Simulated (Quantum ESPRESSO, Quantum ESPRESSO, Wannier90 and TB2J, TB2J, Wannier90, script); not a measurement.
**CrN: do exchange couplings predict the energies of magnetic orders?**

Aim: exchange couplings of CrN from a Wannier model, and a test of them on the energies of other orders.

Program: Quantum ESPRESSO, Wannier90 and TB2J. Level of theory: PBE, plane waves, collinear spins. Results are calculated unless marked as measured.

This is a report of a sequence of runs, with most program output left out.

## Step 1: The structure

The structure is cubic, space group F-43m (No. 216). The conventional cell has a = 4.400 Å, b = 4.400 Å, c = 4.400 Å, α = 90.00°, β = 90.00°, γ = 90.00°. Nearest to Cr lie 4 N at 1.91 Å. Nearest to N lie 4 Cr at 1.91 Å. Farther neighbours and most contacts between anions are not listed.

The cell is taken from the Materials Project. The cell comes from a database of computed structures and need not be a phase that has been made.

## Step 2: The magnetic state

Isotropic couplings come from the two spin channels of a collinear state, so this run has no spin–orbit coupling. It also sets the energy scale for the windows.

Starting order: parallel moments.

Contents of scf.in:

```
&control
  calculation = 'scf', prefix = 'w', outdir = './tmp', pseudo_dir = './pseudo'
/
&system
  ibrav = 0, nat = 2, ntyp = 2
  ecutwfc = 96
  occupations = 'smearing', smearing = 'fd', degauss = 0.003675
  nbnd = 17
  nspin = 2
  starting_magnetization(1) = 0.321
/
&electrons
  conv_thr = 1e-09, mixing_beta = 0.2, mixing_mode = 'plain', electron_maxstep = 100
/
CELL_PARAMETERS angstrom
 0.00000000 2.19985822 2.19985822
 2.19985822 0.00000000 2.19985822
 2.19985822 2.19985822 0.00000000
ATOMIC_SPECIES
 Cr 1.0 Cr.upf
 N 1.0 N.upf
ATOMIC_POSITIONS crystal
 Cr 0.25000000 0.25000000 0.25000000
 N 0.00000000 0.00000000 0.00000000
K_POINTS automatic
 8 8 8 0 0 0
```

On the command line:

```sh
OMP_NUM_THREADS=1 mpirun -n 4 pw.x -nk 4 -in scf.in > scf.out
```

It took 15 s on 4 MPI ranks of Arm Neoverse V1, shared host.

Read from the output:

```yaml
fermi_energy: 13.89 eV
magnetization: 1.99 μB
absolute_magnetization: 2.22 μB
```

Spin moment in the sphere by atom:

| atom | spin moment in the sphere (μB) |
| --- | --- |
| Cr1 | 1.67 |
| N2 | -0.10 |

The run ends ferromagnetic, in the typed pattern.

## Step 3: States on the Wannier mesh

This interface needs every point of a uniform mesh, without symmetry, and many empty states for the outer window.

Contents of nscf.in:

```
&control
  calculation = 'nscf', prefix = 'w', outdir = './tmp', pseudo_dir = './pseudo', verbosity = 'low'
/
&system
  ibrav = 0, nat = 2, ntyp = 2
  ecutwfc = 96
  occupations = 'smearing', smearing = 'fd', degauss = 0.003675
  nbnd = 21
  nspin = 2
  starting_magnetization(1) = 0.321
  nosym = .true., noinv = .true.
/
&electrons
  conv_thr = 1e-09, mixing_beta = 0.2, mixing_mode = 'plain', electron_maxstep = 100, diago_full_acc = .true.
/
CELL_PARAMETERS angstrom
 0.00000000 2.19985822 2.19985822
 2.19985822 0.00000000 2.19985822
 2.19985822 2.19985822 0.00000000
ATOMIC_SPECIES
 Cr 1.0 Cr.upf
 N 1.0 N.upf
ATOMIC_POSITIONS crystal
 Cr 0.25000000 0.25000000 0.25000000
 N 0.00000000 0.00000000 0.00000000
K_POINTS crystal
125
 0.0000000000 0.0000000000 0.0000000000 0.00800000
 0.0000000000 0.0000000000 0.2000000000 0.00800000
 0.0000000000 0.0000000000 0.4000000000 0.00800000
 ... (the rest of the uniform mesh)
```

On the command line:

```sh
OMP_NUM_THREADS=1 mpirun -n 4 pw.x -nk 4 -in nscf.in > nscf.out
```

The job ended after 32 s (4 MPI ranks; 2.1 min of CPU time).

## Step 4: The interface to Wannier90, spin up

Overlaps and projections are written for Wannier90; the same call with spin_component = 'down' serves the other channel.

Contents of pw2wan.in:

```
&inputpp
  outdir = './tmp', prefix = 'w', seedname = 'w_up'
  write_mmn = .true., write_amn = .true., spin_component = 'up'
/
```

On the command line:

```sh
OMP_NUM_THREADS=1 mpirun -n 4 pw2wannier90.x -in pw2wan.in > pw2wannier90_up.out
```

It took 11 s on 4 MPI ranks; 43 s of CPU time.

## Step 5: Wannier90, spin up

The subspace is chosen for smoothness across the zone with the frozen states kept; with no localisation steps the functions are the projections of the trial orbitals on that subspace.

Contents of w_up.win:

```
num_wann = 10
num_bands = 17
exclude_bands = 1-4
dis_win_max = 34.85
dis_froz_max = 16.89
dis_num_iter = 200
dis_conv_tol = 1e-7
dis_mix_ratio = 0.8
num_iter = 0
conv_tol = 1e-6
conv_window = 4
num_print_cycles = 50
guiding_centres = true
write_hr = true
write_xyz = true
begin projections
f=0.250000,0.250000,0.250000:s;d
f=0.000000,0.000000,0.000000:s;p
end projections
begin unit_cell_cart
ang
 0.00000000 2.19985822 2.19985822
 2.19985822 0.00000000 2.19985822
 2.19985822 2.19985822 0.00000000
end unit_cell_cart
begin atoms_frac
Cr 0.25000000 0.25000000 0.25000000
N 0.00000000 0.00000000 0.00000000
end atoms_frac
mp_grid = 5 5 5
begin kpoints
 0.0000000000 0.0000000000 0.0000000000
 0.0000000000 0.0000000000 0.2000000000
 0.0000000000 0.0000000000 0.4000000000
 ... (the rest of the uniform mesh)
end kpoints
```

On the command line:

```sh
OMP_NUM_THREADS=1 mpirun -n 4 wannier90.x w_up > wannier90_up.out
```

Read from the output:

```yaml
gauge_invariant_spread: 7.029 Å²
diagonal_spread: 0.02604 Å²
off_diagonal_spread: 2.290 Å²
total_spread: 9.345 Å²
```

Interpolated by postw90 (geninterp) along a path through the zone, the model misses the run's bands near the Fermi energy by 8.8 meV r.m.s. (27 meV at most).

## Step 6: Wannier90, spin down

w_dn.win is the same file as w_up.win; the overlaps are those of the other spin channel.

On the command line:

```sh
OMP_NUM_THREADS=1 mpirun -n 4 wannier90.x w_dn > wannier90_dn.out
```

Numbers from this step:

```yaml
gauge_invariant_spread: 7.234 Å²
diagonal_spread: 0.03246 Å²
off_diagonal_spread: 2.425 Å²
total_spread: 9.691 Å²
```

Interpolated by postw90 (geninterp) along a path through the zone, the model misses the run's bands near the Fermi energy by 22 meV r.m.s. (94 meV at most).

## Step 7: Couplings by TB2J, mesh 9×9×9

TB2J builds Green's functions from the two spin models and rotates the on-site exchange splitting of each magnetic atom.

On the command line:

```sh
OMP_NUM_THREADS=1 wann2J.py --posfile POSCAR --efermi 13.8871 --kmesh 9 9 9 --elements Cr --prefix_up w_up --prefix_down w_dn --emin -17.8 --nz 60 --rcut 8 --np 1 --output_path TB2J_results > tb2j.out
```

The first shells (meV; mean, least and largest); the sums below use all pairs:

| pair | distance (Å) | pairs | mean | least | largest |
| --- | --- | --- | --- | --- | --- |
| Cr-Cr | 3.111 | 12 | 5.98 | 5.95 | 6.00 |
| Cr-Cr | 4.400 | 6 | -0.865 | -0.865 | -0.865 |
| Cr-Cr | 5.389 | 24 | -1.03 | -1.04 | -1.01 |
| Cr-Cr | 6.222 | 12 | 0.0879 | 0.0871 | 0.0888 |
| Cr-Cr | 6.957 | 24 | 0.161 | 0.148 | 0.173 |

A run on the coarser mesh 5×5×5 gave 5.73 meV for the first shell, close to this value; farther shells can move more.

## Step 8: Order with parallel moments +

Each order is converged on its own, with no rigid moments, to test what the couplings predict.

Contents of order.in:

```
&control
  calculation = 'scf', prefix = 'w', outdir = './tmp', pseudo_dir = './pseudo'
/
&system
  ibrav = 0, nat = 2, ntyp = 2
  ecutwfc = 96
  occupations = 'smearing', smearing = 'fd', degauss = 0.003675
  nspin = 2
  starting_magnetization(1) = 0.321
/
&electrons
  conv_thr = 1e-07, mixing_beta = 0.25, mixing_mode = 'local-TF', electron_maxstep = 100
/
CELL_PARAMETERS angstrom
 0.00000000 2.19985822 2.19985822
 2.19985822 0.00000000 2.19985822
 2.19985822 2.19985822 0.00000000
ATOMIC_SPECIES
 Cr 1.0 Cr.upf
 N 1.0 N.upf
ATOMIC_POSITIONS crystal
 Cr 0.25000000 0.25000000 0.25000000
 N 0.00000000 0.00000000 0.00000000
K_POINTS automatic
 12 12 12 0 0 0
```

On the command line:

```sh
OMP_NUM_THREADS=1 mpirun -n 4 pw.x -nk 4 -in order.in > order.out
```

Run time: 23 s. Hardware: 4 MPI ranks; 92 s of CPU time.

The typed signs were kept, and the largest moment is 1.66 μB.

## Step 9: Order antiferro q=(0,1/2,1/2) +−

The next order is run with the same settings on a mesh of roughly like spacing.

Contents of order.in:

```
&control
  calculation = 'scf', prefix = 'w', outdir = './tmp', pseudo_dir = './pseudo'
/
&system
  ibrav = 0, nat = 4, ntyp = 3
  ecutwfc = 96
  occupations = 'smearing', smearing = 'fd', degauss = 0.003675
  nspin = 2
  starting_magnetization(1) = 0.321
  starting_magnetization(2) = -0.321
/
&electrons
  conv_thr = 1e-07, mixing_beta = 0.25, mixing_mode = 'local-TF', electron_maxstep = 100
/
CELL_PARAMETERS angstrom
 0.00000000 2.19985822 2.19985822
 4.39971644 0.00000000 4.39971644
 4.39971644 2.19985822 2.19985822
ATOMIC_SPECIES
 Cr1 1.0 Cr.upf
 Cr2 1.0 Cr.upf
 N 1.0 N.upf
ATOMIC_POSITIONS crystal
 Cr1 0.25000000 0.00000000 0.25000000
 Cr2 0.25000000 0.50000000 0.25000000
 N 0.00000000 0.00000000 0.00000000
 N 0.00000000 0.50000000 0.00000000
K_POINTS automatic
 12 12 12 0 0 0
```

Wall time 8 min (4 MPI ranks).

The typed signs were kept, and the largest moment is 1.46 μB.

## Step 10: Order antiferro q=(0,0,1/2) +−

This run holds the same structure in another cell (b 6.222 → 3.111 Å, c 5.389 → 6.222 Å, α 30.0 → 60.0°, β 54.7 → 60.0°).

order.in: that of step 9 with these lines changed.

```diff
@@ -16,4 +16,4 @@
  0.00000000 2.19985822 2.19985822
- 4.39971644 0.00000000 4.39971644
- 4.39971644 2.19985822 2.19985822
+ 2.19985822 0.00000000 2.19985822
+ 4.39971644 4.39971644 0.00000000
 ATOMIC_SPECIES
@@ -23,7 +23,7 @@
 ATOMIC_POSITIONS crystal
- Cr1 0.25000000 0.00000000 0.25000000
- Cr2 0.25000000 0.50000000 0.25000000
+ Cr1 0.25000000 0.25000000 0.12500000
+ Cr2 0.25000000 0.25000000 0.62500000
  N 0.00000000 0.00000000 0.00000000
- N 0.00000000 0.50000000 0.00000000
+ N 0.00000000 0.00000000 0.50000000
 K_POINTS automatic
- 12 12 12 0 0 0
+ 12 12 6 0 0 0
```

Wall time 3.2 min (4 MPI ranks); 13 min of CPU time.

The typed signs were kept, and the largest moment is 1.59 μB.

## Step 11: The test

With E = −Σ J e·e over ordered pairs, the couplings give each order's energy by summing J times the product of the signs. Wavevectors q are fractions of the reciprocal vectors of the primitive cell. Both columns are counted from the first order, in meV a magnetic atom.

| order | largest moment (μB) | self-consistent | from the couplings |
| --- | --- | --- | --- |
| ferro + | 1.66 | 0.0 | 0.0 |
| antiferro q=(0,1/2,1/2) +− | 1.46 | 78.8 | 67.7 |
| antiferro q=(0,0,1/2) +− | 1.59 | 51.9 | 26.0 |

## Step 12: Outcome

- energy of antiferro q=(0,1/2,1/2) +− above the first order: 78.8 meV self-consistent, 67.7 meV from the couplings
- energy of antiferro q=(0,0,1/2) +− above the first order: 51.9 meV self-consistent, 26.0 meV from the couplings

**Reading.** For antiferro q=(0,1/2,1/2) +− the couplings predict 67.7 meV and the self-consistent runs give 78.8 meV, a ratio of 0.86. The moment changes from 1.66 to 1.46 μB, so the two orders aren't linked by a rigid rotation alone. For antiferro q=(0,0,1/2) +− the couplings predict 26.0 meV and the self-consistent runs give 51.9 meV, a ratio of 0.50. Of the orders run, ferro + lies lowest. The couplings reach to 7.6 Å, describe small rotations about one state, and rest on the on-site splitting alone; TB2J also has known faults with misplaced Wannier centres. Other orders than these were not tried. The cell comes from a database of computed structures and need not be a phase that has been made.

[Logs and program files are shortened in this print: banners, set-up blocks, solver, clock and traceback lines can be left out without a mark of their own.]

[Logs are printed without paths, hosts, clocks, repeated set-up lines and the standing remarks that a program may print on its own settings, such as how far it seeks lower states.]

[Hosts, paths, dates, database ids (printed as entryN), source tags and the programs' standing remarks are cut or masked in the printed files.]

[Where a cell is said to come from a database of computed structures, the database is the Materials Project.]

[Lattice constants of own cells that a recipe calls measured were typed without a cited source.]

[This study's Quantum ESPRESSO runs used version 7.5.]
